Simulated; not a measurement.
## CaO (Fm-3m): V_O, q = −1

One charge state (−1) of a vacancy in CaO (Fm-3m), run in a cell of 54 host atoms with 1 O taken out.

Main program and level: unnamed code; plane-wave PAW DFT, r2SCAN; relaxation and single points of a defect supercell at fixed charge in a uniform background.

### Step 1. Starting point

The cell holds 53 atoms: 27 Ca and 26 O. Its edges and angles: a = 10.020 Å, b = 10.020 Å, c = 10.020 Å, α = 60.0°, β = 60.0°, γ = 60.0°. It derives from CaO (space group Fm-3m). Nearest the centre at fractional (0.500, 0.500, 0.500): Ca46 at 2.36 Å, Ca50 at 2.36 Å, Ca34 at 2.36 Å, Ca28 at 2.36 Å, Ca44 at 2.36 Å, Ca32 at 2.36 Å, O29 at 3.34 Å, O12 at 3.34 Å. The cell carries charge −1.

As a file:

```xyz
53
Lattice="0.0000 7.0852 7.0852 7.0852 0.0000 7.0852 7.0852 7.0852 0.0000" Properties=species:S:1:pos:R:3 pbc="T T T"
Ca    0.0000    0.0000    0.0000
O     2.3617    2.3617    2.3617
Ca    2.3617    2.3617    0.0000
O     4.7235    4.7235    2.3617
Ca    4.7235    4.7235    0.0000
O     7.0852    7.0852    2.3617
Ca    2.3617    0.0000    2.3617
O     4.7235    2.3617    4.7235
Ca    4.7235    2.3617    2.3617
O     7.0852    4.7235    4.7235
Ca    7.0852    4.7235    2.3617
O     9.4469    7.0852    4.7235
Ca    4.7235    0.0000    4.7235
O     7.0852    2.3617    7.0852
Ca    7.0852    2.3617    4.7235
O     9.4469    4.7235    7.0852
Ca    9.4469    4.7235    4.7235
O    11.8086    7.0852    7.0852
Ca    0.0000    2.3617    2.3617
O     2.3617    4.7235    4.7235
Ca    2.3617    4.7235    2.3617
O     4.7235    7.0852    4.7235
Ca    4.7235    7.0852    2.3617
O     7.0852    9.4469    4.7235
Ca    2.3617    2.3617    4.7235
O     4.7235    4.7235    7.0852
Ca    4.7235    4.7235    4.7235
Ca    7.0852    7.0852    4.7235
O     9.4469    9.4469    7.0852
Ca    4.7235    2.3617    7.0852
O     7.0852    4.7235    9.4469
Ca    7.0852    4.7235    7.0852
O     9.4469    7.0852    9.4469
Ca    9.4469    7.0852    7.0852
O    11.8086    9.4469    9.4469
Ca    0.0000    4.7235    4.7235
O     2.3617    7.0852    7.0852
Ca    2.3617    7.0852    4.7235
O     4.7235    9.4469    7.0852
Ca    4.7235    9.4469    4.7235
O     7.0852   11.8086    7.0852
Ca    2.3617    4.7235    7.0852
O     4.7235    7.0852    9.4469
Ca    4.7235    7.0852    7.0852
O     7.0852    9.4469    9.4469
Ca    7.0852    9.4469    7.0852
O     9.4469   11.8086    9.4469
Ca    4.7235    4.7235    9.4469
O     7.0852    7.0852   11.8086
Ca    7.0852    7.0852    9.4469
O     9.4469    9.4469   11.8086
Ca    9.4469    9.4469    9.4469
O    11.8086   11.8086   11.8086
```

Known beforehand: the electronic dielectric constant, 3.85, and the static one, 16.67, computed on the host (DFPT, PBEsol, on the r2SCAN cell), and a cell off the functional's own equilibrium shifts the ionic part.

The relaxed host is scaled by −1.5 % along all axes; the dielectric constants are those of the unstrained host.

The cell's shortest repeat is 10.0 Å.

Spin is on, and the cell's moment is fixed at 1 μB.

### Step 2. Relaxing the atoms, r2SCAN

Random displacements of about 0.05 Å break the site symmetry at the start, so that the relaxation can reach a distorted minimum if there is one. Forces are taken at one point at (¼, ¼, ¼). The cell holds 1 electron more than the neutral one, with a uniform background that keeps it neutral on the whole. The electron count is odd, so at least one spin is unpaired; this run locks the moment at 1 μB.

qm1_M1.relax/input.yaml reads:

```yaml
crystal:
  lattice:
    - [0.0, 2.361727, 2.361727]
    - [2.361727, 0.0, 2.361727]
    - [2.361727, 2.361727, 0.0]
  atoms:
    - { symbol: Ca, position: [0.0, 0.0, 0.0] }
    - { symbol: O, position: [0.5, 0.5, 0.5] }
  supercell: [3, 3, 3]
  defects: [{ vacancy: 27 }]
total_charge: -1
basis:
  ecutwfc: 500
  xc_grid: 2
hamiltonian:
  xc: r2scan
  pseudopotentials: { kind: paw, paw: { folder: soft_1 } }
kpoints:
  mp_grid: { grid: [1, 1, 1], shift: [0.25, 0.25, 0.25] }
magnetization:
  spin_polarized: true
  initial_magnetization: 1
  spin_locking: { lock_magnetization: hard }
scf:
  occupations: { method: fixed }
  max_iter: 60
output:
  forces: true
  charged_corrections: { epsilon: 3.85, static_epsilon: 16.67 }
relax:
  f_tol: 0.02
  max_steps: 80
  random_displacement: { amplitude: 0.05, seed: 977 }
checkpoint:
  write: "../qm1_M1.relax.run"
  compress: false
  write_wavefunctions: true
  write_every: 100000
```

Launch:

```sh
$ dft run input.yaml --threads 4 --pin off --max-ram 15073MiB --backend cpu --events-out ev --progress --plain --runs-dir out
```

Numbers of over 12 decimals in the logs are rounded to 6 here.

What it wrote:

```text
[... repeated set-up lines and file paths are left out, and long positions are rounded to six places ...]
Warning: This run holds its total moment fixed (magnetization.spin_locking.lock_magnetization: hard) and mixes its density by anderson or broyden (scf.mixing.algorithm, typed or taken by auto). [...]
Engine: dft, aarch64-unknown-linux-gnu
Pseudopotentials: kind: paw
Pseudopotential: Ca, paw, valence charge 10, recommended cutoff 500 eV (meta_gga), soft_1/Ca.paw
Pseudopotential: O, paw, valence charge 6, recommended cutoff 500 eV (meta_gga), soft_1/O.paw
Functional definition: r2SCAN
  parameter k0 = 0.174
  parameter k1 = 0.065
  parameter a1 = 4.9479
  exchange = r2scan_x(k0 = k0, k1 = k1, a1 = a1)
  correlation = r2scan_c
Crystal: 53 atoms, lattice volume = 711.349 Å³
Basis set: ecut = 500 eV, 18149 PW (Γ), exchange–correlation on 150×150×150 points (8 copies of the dense FFT grid, shifted against one another)
Bands: 267, of which v1, the nominal top of the filled ones, is band 214 counted from 1 (213 counted from 0)
Symmetry: 1 space group operations
k-points: 1
Non-local potential: Ca, projectors of the file, l = 0: 3, l = 1: 2, l = 2: 2
Non-local potential: O, projectors of the file, l = 0: 2, l = 1: 2, l = 2: 1
PAW form: soft (Blöchl's): semilocal exchange-correlation on the pseudo side does not see the compensation charge
PAW frozen core: Ca, regenerated for the run's functional (the file was generated under x = pbe(κ = 0.804, μ = 0.219515), c = pbe(β = 0.066725))
PAW frozen core: O, regenerated for the run's functional (the file was generated under x = pbe(κ = 0.804, μ = 0.219515), c = pbe(β = 0.066725))
PAW one-centre angular grid: Ca, 302 points (default); XC on 160 Gauss nodes
PAW one-centre angular grid: O, 302 points (default); XC on 160 Gauss nodes
Initial density: superposition of atomic densities (chi_scale 0.1, normalization cell, long waves kept (reshape's long-wave potential 0.34 eV rms))
Starting moments: Σ|m| = 1 μB on 53 of 53 sites
Initial wavefunctions: pseudopotential atomic-orbital guess
Functional: x = r2scan, c = r2scan; τ floored in thin density (d = 2e-4 eV/Å³)
SCF iter   1: F=—  HF=-64058.425662 eV  |F-HF|=—  |Δ(HF+E_count)|=         —  Δρ=4.65e-2 (↑4.65e-2 ↓4.55e-2)  dr2=5.91e1  dr2_τ=3.32e-1  dr2_m=1.84e-2  M=1.000 μB ∫|m|=1.009 μB  β_m=1.20  ethr=3.10e-3  ⟨swp⟩=10.0  Hψ=2876  notcnv=0  defer=100
preconditioner: auto → Resta (q_TF=auto, 2.506 Å⁻¹)  ε∞=3.1  [insulator: Δε(μ)=0.121 eV  Ē_g=18.426 eV  n_scr=168 (ndim 8)  ℏωp=26.9 eV  f_vac=0.000  ε∞_Penn≈3.1]
spin=Collinear: Resta preconditioning applied to the charge; magnetization (m = ρ↑ − ρ↓) channel mixes plain (no charge-response kernel on spin).
SCF iter   2: F=—  HF=-64051.915150 eV  |F-HF|=—  |Δ(HF+E_count)|=    6.51e0  Δρ=1.86e-2 (↑1.86e-2 ↓1.86e-2)  dr2=1.13e1  dr2_τ=2.27e-1  dr2_m=2.20e-3  M=1.000 μB ∫|m|=1.063 μB  β_m=1.20  ethr=3.10e-3  ⟨swp⟩=6.0  Hψ=1188  notcnv=0  defer=102  κ⁻¹=1.0e0(r=1)
SCF iter   3: F=—  HF=-64051.712296 eV  |F-HF|=—  |Δ(HF+E_count)|=   2.03e-1  Δρ=1.16e-2 (↑1.16e-2 ↓1.16e-2)  dr2=4.45e0  dr2_τ=4.71e-2  dr2_m=4.34e-4  M=1.000 μB ∫|m|=1.113 μB  β_m=1.20  ethr=2.64e-3  ⟨swp⟩=5.0  Hψ=1532  notcnv=0  defer=102  κ⁻¹=3.2e-2(r=2)
SCF iter   4: F=—  HF=-64052.942980 eV  |F-HF|=—  |Δ(HF+E_count)|=    1.23e0  Δρ=4.79e-3 (↑4.79e-3 ↓4.74e-3)  dr2=5.93e-1  dr2_τ=8.53e-3  dr2_m=5.02e-4  M=1.000 μB ∫|m|=1.159 μB  β_m=1.20  ethr=1.04e-3  ⟨swp⟩=4.0  Hψ=1475  notcnv=0  defer=102  κ⁻¹=6.7e-3(r=3)
SCF iter   5: F=—  HF=-64053.102056 eV  |F-HF|=—  |Δ(HF+E_count)|=   1.59e-1  Δρ=2.75e-3 (↑2.73e-3 ↓2.75e-3)  dr2=1.40e-1  dr2_τ=3.05e-3  dr2_m=8.03e-5  M=1.000 μB ∫|m|=1.157 μB  β_m=1.20  ethr=1.39e-4  ⟨swp⟩=5.0  Hψ=1245  notcnv=0  defer=102  κ⁻¹=7.4e-4(r=4)
SCF iter   6: F=—  HF=-64053.138255 eV  |F-HF|=—  |Δ(HF+E_count)|=   3.62e-2  Δρ=6.89e-4 (↑6.56e-4 ↓6.89e-4)  dr2=9.04e-3  dr2_τ=1.99e-4  dr2_m=2.05e-4  M=1.000 μB ∫|m|=1.147 μB  β_m=1.20  ethr=3.29e-5  ⟨swp⟩=4.5  Hψ=778  notcnv=0  defer=103  κ⁻¹=1.2e-4(r=5)
SCF iter   7: F=—  HF=-64053.140492 eV  |F-HF|=—  |Δ(HF+E_count)|=   2.24e-3  Δρ=3.13e-4 (↑3.13e-4 ↓3.08e-4)  dr2=1.94e-3  dr2_τ=5.62e-5  dr2_m=1.89e-5  M=1.000 μB ∫|m|=1.148 μB  β_m=1.20  ethr=2.12e-6  ⟨swp⟩=2.0  Hψ=697  notcnv=0  defer=103  κ⁻¹=3.8e-5(r=6)
SCF iter   8: F=—  HF=-64053.141902 eV  |F-HF|=—  |Δ(HF+E_count)|=   1.41e-3  Δρ=1.69e-4 (↑1.64e-4 ↓1.69e-4)  dr2=3.95e-4  dr2_τ=1.76e-5  dr2_m=8.54e-6  M=1.000 μB ∫|m|=1.146 μB  β_m=1.20  ethr=4.55e-7  ⟨swp⟩=3.0  Hψ=770  notcnv=0  defer=103  κ⁻¹=1.0e-5(r=7)
SCF iter   9: F=—  HF=-64053.142333 eV  |F-HF|=—  |Δ(HF+E_count)|=   4.31e-4  Δρ=8.77e-5 (↑8.77e-5 ↓8.72e-5)  dr2=1.00e-4  dr2_τ=4.26e-6  dr2_m=7.93e-7  M=1.000 μB ∫|m|=1.144 μB  β_m=1.20  ethr=9.24e-8  ⟨swp⟩=2.5  Hψ=868  notcnv=0  defer=103  κ⁻¹=1.1e-6(r=8)
SCF iter  10: F=—  HF=-64053.142428 eV  |F-HF|=—  |Δ(HF+E_count)|=   9.49e-5  Δρ=4.30e-5 (↑4.30e-5 ↓4.20e-5)  dr2=3.05e-5  dr2_τ=8.09e-7  dr2_m=1.46e-7  M=1.000 μB ∫|m|=1.143 μB  β_m=1.20  ethr=2.35e-8  ⟨swp⟩=3.5  Hψ=817  notcnv=0  defer=103  κ⁻¹=1.9e-6(r=8)
SCF iter  11: F=-64053.142444 eV  HF=-64053.142443 eV  |F-HF|=7.39e-7  |Δ(HF+E_count)|=   1.49e-5  Δρ=1.53e-5 (↑1.49e-5 ↓1.53e-5)  dr2=7.02e-6  dr2_τ=5.66e-8  dr2_m=4.04e-8  M=1.000 μB ∫|m|=1.142 μB  ethr=2.34e-9  ⟨swp⟩=6.0  Hψ=1404  notcnv=0
SCF 1 converged in 11 iterations: F = -64053.142444 eV  dr2 = 7.02e-6
  greatest PAW one-centre occupation: 0.995 electrons in one spin orbital (limit 2), on the Ca atom at site 43 (counted from 0), in its partial waves of l = 0
relax step   1: F+E_penalty+E_count = -64053.14244363 eV  Δ(F+E_penalty+E_count) = +0.000e0 eV  max|allowed force component| = 9.887e-1 eV/Å  Δτ_max = 0.0000 Å  (11 SCF iters, dr2 threshold 1.00e-5 eV, accepted)
[... the SCF cycles and remarks between the steps are left out from here to the last step ...]
relax step   2: F+E_penalty+E_count = -64053.31156842 eV  Δ(F+E_penalty+E_count) = -1.691e-1 eV  max|allowed force component| = 1.209e0 eV/Å  Δτ_max = 0.1961 Å  (10 SCF iters, dr2 threshold 6.11e-5 eV, accepted)
relax step   3: F+E_penalty+E_count = -64053.80488805 eV  Δ(F+E_penalty+E_count) = -4.933e-1 eV  max|allowed force component| = 6.328e-2 eV/Å  Δτ_max = 0.1117 Å  (8 SCF iters, dr2 threshold 9.14e-5 eV, accepted)
relax step   4: F+E_penalty+E_count = -64053.80002207 eV  Δ(F+E_penalty+E_count) = +4.866e-3 eV  max|allowed force component| = 8.665e-2 eV/Å  Δτ_max = 0.0150 Å  (11 SCF iters, rejected (line search))
[...]
SCF iter   4: F=—  HF=-64053.808187 eV  |F-HF|=—  |Δ(HF+E_count)|=   2.49e-6  Δρ=5.40e-5 (↑5.29e-5 ↓5.40e-5)  dr2=5.52e-5  dr2_τ=1.49e-6  dr2_m=4.68e-8  M=1.000 μB ∫|m|=1.136 μB  β_m=1.20  ethr=1.08e-7  ⟨swp⟩=2.0  Hψ=808  notcnv=0  defer=96  κ⁻¹=1.2e-3(r=3)
SCF iter   5: F=—  HF=-64053.807410 eV  |F-HF|=—  |Δ(HF+E_count)|=   7.77e-4  Δρ=2.31e-5 (↑2.31e-5 ↓2.30e-5)  dr2=1.06e-5  dr2_τ=2.77e-7  dr2_m=1.11e-8  M=1.000 μB ∫|m|=1.136 μB  β_m=1.20  ethr=1.29e-8  ⟨swp⟩=3.0  Hψ=649  notcnv=0  defer=96  κ⁻¹=1.8e-4(r=4)
SCF iter   6: F=—  HF=-64053.807410 eV  |F-HF|=—  |Δ(HF+E_count)|=   4.74e-7  Δρ=7.58e-6 (↑7.35e-6 ↓7.58e-6)  dr2=1.02e-6  dr2_τ=3.52e-8  dr2_m=9.21e-9  M=1.000 μB ∫|m|=1.136 μB  β_m=1.20  ethr=2.49e-9  ⟨swp⟩=2.0  Hψ=810  notcnv=0  defer=96  κ⁻¹=2.8e-5(r=5)
SCF iter   7: F=—  HF=-64053.807410 eV  |F-HF|=—  |Δ(HF+E_count)|=   3.95e-7  Δρ=4.98e-6 (↑4.93e-6 ↓4.98e-6)  dr2=2.46e-7  dr2_τ=1.09e-8  dr2_m=2.90e-9  M=1.000 μB ∫|m|=1.136 μB  β_m=1.20  ethr=2.39e-10  ⟨swp⟩=2.0  Hψ=596  notcnv=0  defer=96  κ⁻¹=7.0e-6(r=6)
SCF iter   8: F=—  HF=-64053.807411 eV  |F-HF|=—  |Δ(HF+E_count)|=   1.57e-7  Δρ=2.23e-6 (↑2.23e-6 ↓2.22e-6)  dr2=4.93e-8  dr2_τ=1.98e-9  dr2_m=6.97e-10  M=1.000 μB ∫|m|=1.136 μB  β_m=1.20  ethr=2.34e-11  ⟨swp⟩=4.0  Hψ=1398  notcnv=0  κ⁻¹=1.7e-6(r=7)
SCF iter   9: F=-64053.807411 eV  HF=-64053.807411 eV  |F-HF|=5.38e-9  |Δ(HF+E_count)|=   3.37e-8  Δρ=1.00e-6 (↑1.00e-6 ↓9.83e-7)  dr2=1.77e-8  dr2_τ=3.83e-10  dr2_m=8.14e-11  M=1.000 μB ∫|m|=1.136 μB  ethr=1.16e-11  ⟨swp⟩=3.0  Hψ=972  notcnv=0
SCF 5 converged in 9 iterations: F = -64053.807411 eV  dr2 = 1.77e-8
relax step   5: F+E_penalty+E_count = -64053.80741064 eV  Δ(F+E_penalty+E_count) = -2.523e-3 eV  max|allowed force component| = 1.516e-2 eV/Å  Δτ_max = 0.0075 Å  (9 SCF iters, accepted)
NSCF: frozen V_eff on 1 k-points
the band table was solved once a step of the walk had ended and its energy, with any forces and stress, was formed, with the checks that follow a solve (2447 applications of the Hamiltonian). They found nothing against the state; [...]
iter 1 solved again at ethr=4.13e-12 eV; its pass at ethr=3.10e-3 eV (dr2=1.76e-8 eV) is discarded
SCF iter   1: F=—  HF=-64053.807411 eV  |F-HF|=—  |Δ(HF+E_count)|=         —  Δρ=1.00e-6 (↑1.00e-6 ↓9.80e-7)  dr2=1.77e-8  dr2_τ=3.84e-10  dr2_m=8.27e-11  M=1.000 μB ∫|m|=1.136 μB  β_m=1.20  ethr=4.13e-12  ⟨swp⟩=1.0  Hψ=1490  notcnv=0
SCF iter   2: F=-64053.807411 eV  HF=-64053.807411 eV  |F-HF|=3.67e-9  |Δ(HF+E_count)|=   3.65e-9  Δρ=7.46e-7 (↑7.46e-7 ↓7.35e-7)  dr2=1.06e-8  dr2_τ=2.14e-10  dr2_m=2.27e-11  M=1.000 μB ∫|m|=1.136 μB  ethr=4.13e-12  ⟨swp⟩=2.5  Hψ=970  notcnv=0
SCF 6 converged in 2 iterations: F = -64053.807411 eV  dr2 = 1.06e-8
NSCF: frozen V_eff on 1 k-points
the band table was solved once a step of the walk had ended and its energy, with any forces and stress, was formed, with the checks that follow a solve (1738 applications of the Hamiltonian). They found nothing against the state; [...]
SCF converged after 2 iterations
Stability not checked: this state was not tested for a lower state beside it, because the mixer in use, unlike msr1, does not test its closes by its own steps (another_mixer; see scf.mixing.algorithm and scf.lower_state_search)
Magnetization: 1.0000 μB (214.0000 up, 213.0000 down)
Absolute magnetization: 1.1381 μB (∫|ρ↑−ρ↓|, with the PAW one-centre terms)
Spin contamination: 0.0005 ħ² per cell (⟨S²⟩ above its minimum at these occupations)
Per-site moments (μB) at R_I (Å): [(0.013948, 0.970163), (-0.00118945, 0.974053), (0.014554, 0.970751), [... 50 left out ...]
Free energy (F): -64053.807411 eV
Harris-Foulkes:  -64053.807411 eV  (|F-HF|=3.67e-9)
Internal energy: -64053.807411 eV  (E = F + TS)
E sigma→0 (E₀):  -64053.807411 eV
Fermi energy:    12.444073 (↑ 12.444073, ↓ 11.120505) eV
--- Per-component energies (eV) ---
  E_band       = -2832.128241
  E_kinetic    = 11418.292584
  E_local      = -23578.486707  (includes V_loc(G=0)·N_el)
  E_nonlocal   = 3773.109533
  E_hartree    = 7883.646328
  E_xc         = -5353.317494
  E_vxc        = -7619.254684  (∫ρ·V_xc dr)
  E_paw        = -27810.450988  (= ΣΔE_a)
  E_vpaw       = -3057.854902  (= ΣTr[D̂ρ^β])
  E_aug_tail   = 0.007482  (compensation charges beyond the density's cutoff)
  E_vtau       = 464.765583  (kinetic-family band-sum trace: ∫τ·v_τ [+ j·A + Jᵃ·Aᵃ] dr)
  E_ewald      = -30379.819710
  E_core_change = -6.788439  (= ΣΔE_core)
  E_smearing   = -0.000000  (= −TS)
  E_closure    = 0.000000  (closes the sum)
  E_deformation_potential = -20.076680  (in the stress; not in F)
  Σ components = -64053.807411   (vs F -64053.807411, Δ=0.00e0)
--- Forces (eV/Å), atoms counted from 1 ---
  atom   1  Ca    -0.00655854    -0.01000929     0.00389229
  atom   2  O     -0.00730861     0.00528233    -0.00700218
  [... 9 atoms left out ...]
  atom  12  O      0.00126641     0.00197884    -0.00389600
  [... 3 atoms left out ...]
  atom  16  O     -0.00021211    -0.00373709     0.01103519
  [... 11 atoms left out ...]
  atom  28  Ca     0.00188451    -0.00738560    -0.00077981
  atom  29  O     -0.00371379     0.00584500    -0.00002643
  [... 1 atom left out ...]
  atom  31  O     -0.00085471    -0.00387656     0.01125742
  atom  32  Ca    -0.00385367     0.00696606    -0.00750515
  [... 1 atom left out ...]
  atom  34  Ca    -0.00762491    -0.01079334    -0.00695494
  [... 9 atoms left out ...]
  atom  44  Ca     0.01385128    -0.00546268     0.00119187
  [... 1 atom left out ...]
  atom  46  Ca    -0.01553869    -0.00131578     0.00276615
  [... 3 atoms left out ...]
  atom  50  Ca    -0.00990265     0.00561968    -0.00901087
  [... 3 atoms left out ...]
  max |Σ_I F_I| component: 6.94e-2 eV/Å
--- Charged-cell corrections in eV (Makov–Payne, q = -1.000 e, ε = 16.670) ---
  F (periodic)     = -64053.807411  (uncorrected; the corrections below are reported, never added to it)
  E_corr1          = +0.139743  (monopole, q²α_M/2εL)
  F Makov-Payne    = -64053.667667  (F + E_corr1; no measured alignment; for a localised charge, not one spread in a band: unchecked)
  no potential alignment in this run, which stands beside a crystal: run the host's input off dft write-host-input, and read the two finished runs by dft place-levels (neither reads a slab, a wire or a sheet, whose cell leaves a vacuum)
--- Band table (eV) ---
  k-point 0 ↑: bands = ["-30.9943", "-30.9386", "-30.9309", "-30.9232", [... 259 left out ...] "16.4270", "16.4522", "16.5151", "16.5230"]
  k-point 0 ↓: bands = ["-30.9728", "-30.9173", "-30.9085", "-30.9007", [... 259 left out ...] "16.4639", "16.4963", "16.5563", "16.5590"]
--- Relaxed structure (5 steps of the walk, 4 accepted, 0 SCFs on fresh bases) ---
  F+E_penalty+E_count = -64053.80741064 eV   max|allowed force component| = 1.516e-2 eV/Å
  atoms:
    - { symbol: Ca, position: [0.000408, -0.000754, -8.895925005947351e-5] }
    - { symbol: O, position: [0.166824, 0.166709, 0.165931] }
    [... 9 atoms left out ...]
    - { symbol: O, position: [0.166457, 0.499597, 0.833482] }
    [... 3 atoms left out ...]
    - { symbol: O, position: [0.166175, 0.833169, 0.500027] }
    [... 11 atoms left out ...]
    - { symbol: Ca, position: [0.330506, 0.329884, 0.669057] }
    - { symbol: O, position: [0.500554, 0.499769, 0.833488] }
    [... 1 atom left out ...]
    - { symbol: O, position: [0.500408, 0.833451, 0.165638] }
    - { symbol: Ca, position: [0.330513, 0.669748, 0.329117] }
    [... 1 atom left out ...]
    - { symbol: Ca, position: [0.330749, 0.669175, 0.669846] }
    [... 9 atoms left out ...]
    - { symbol: Ca, position: [0.669949, 0.329266, 0.330280] }
    [... 1 atom left out ...]
    - { symbol: Ca, position: [0.670386, 0.330023, 0.669423] }
    [... 3 atoms left out ...]
    - { symbol: Ca, position: [0.669861, 0.670071, 0.329879] }
    [... 3 atoms left out ...]
```

Run time: 3.7 min. Hardware: 4 threads of Arm Neoverse V2, shared host; peak memory 3 GiB.

Relaxation path:

```csv
step,energy less that of the first step (eV),largest force component (eV/Å)
1,0.0000,0.9887
2,-0.1691,1.2090
3,-0.6624,0.0633
4,-0.6576,0.0867
5,-0.6650,0.0152
```

Relaxation step 4 was tried and not accepted.

The atoms that moved most (Å, from the sites as typed, ahead of the random displacement, the mean shift of all atoms taken out):

```csv
atom,dx,dy,dz,length
Ca32,-0.003,-0.049,0.002,0.049
Ca50,0.005,-0.001,0.047,0.048
Ca46,0.002,0.046,0.003,0.047
Ca34,0.046,0.005,0.000,0.046
Ca44,-0.045,0.002,-0.005,0.045
Ca28,-0.002,-0.002,-0.044,0.044
O41,-0.002,0.009,-0.006,0.011
O24,0.000,0.007,-0.009,0.011
```

The largest force component ends at 0.0152 eV/Å, within the tolerance of 0.02 eV/Å. The energy fell by 0.66 eV, counted from the randomly displaced start.

The atoms nearest to the centre after the run:

| atom | distance (Å) |
| --- | --- |
| Ca34 | 2.402 |
| Ca28 | 2.406 |
| Ca46 | 2.408 |
| Ca50 | 2.408 |
| Ca32 | 2.412 |
| Ca44 | 2.412 |
| O33 | 3.339 |
| O16 | 3.342 |
| O12 | 3.342 |
| O29 | 3.343 |
| O31 | 3.346 |
| O45 | 3.346 |
| O10 | 3.346 |
| O43 | 3.346 |
| O26 | 3.349 |
| O24 | 3.351 |

[end of part 1 of 2]

[Logs are printed without paths, hosts, clocks, repeated set-up lines and the standing remarks that a program may print on its own settings, such as how far it seeks lower states.]

[Hosts, paths, dates, database ids (printed as entryN), source tags and the programs' standing remarks are cut or masked in the printed files.]

[A defect's name tells the site on which it was built; relaxed atoms can leave that site.]

[For some hosts the program warned that the k-mesh of the response run may be too coarse for force constants and the static dielectric constant; such warnings are not shown here.]
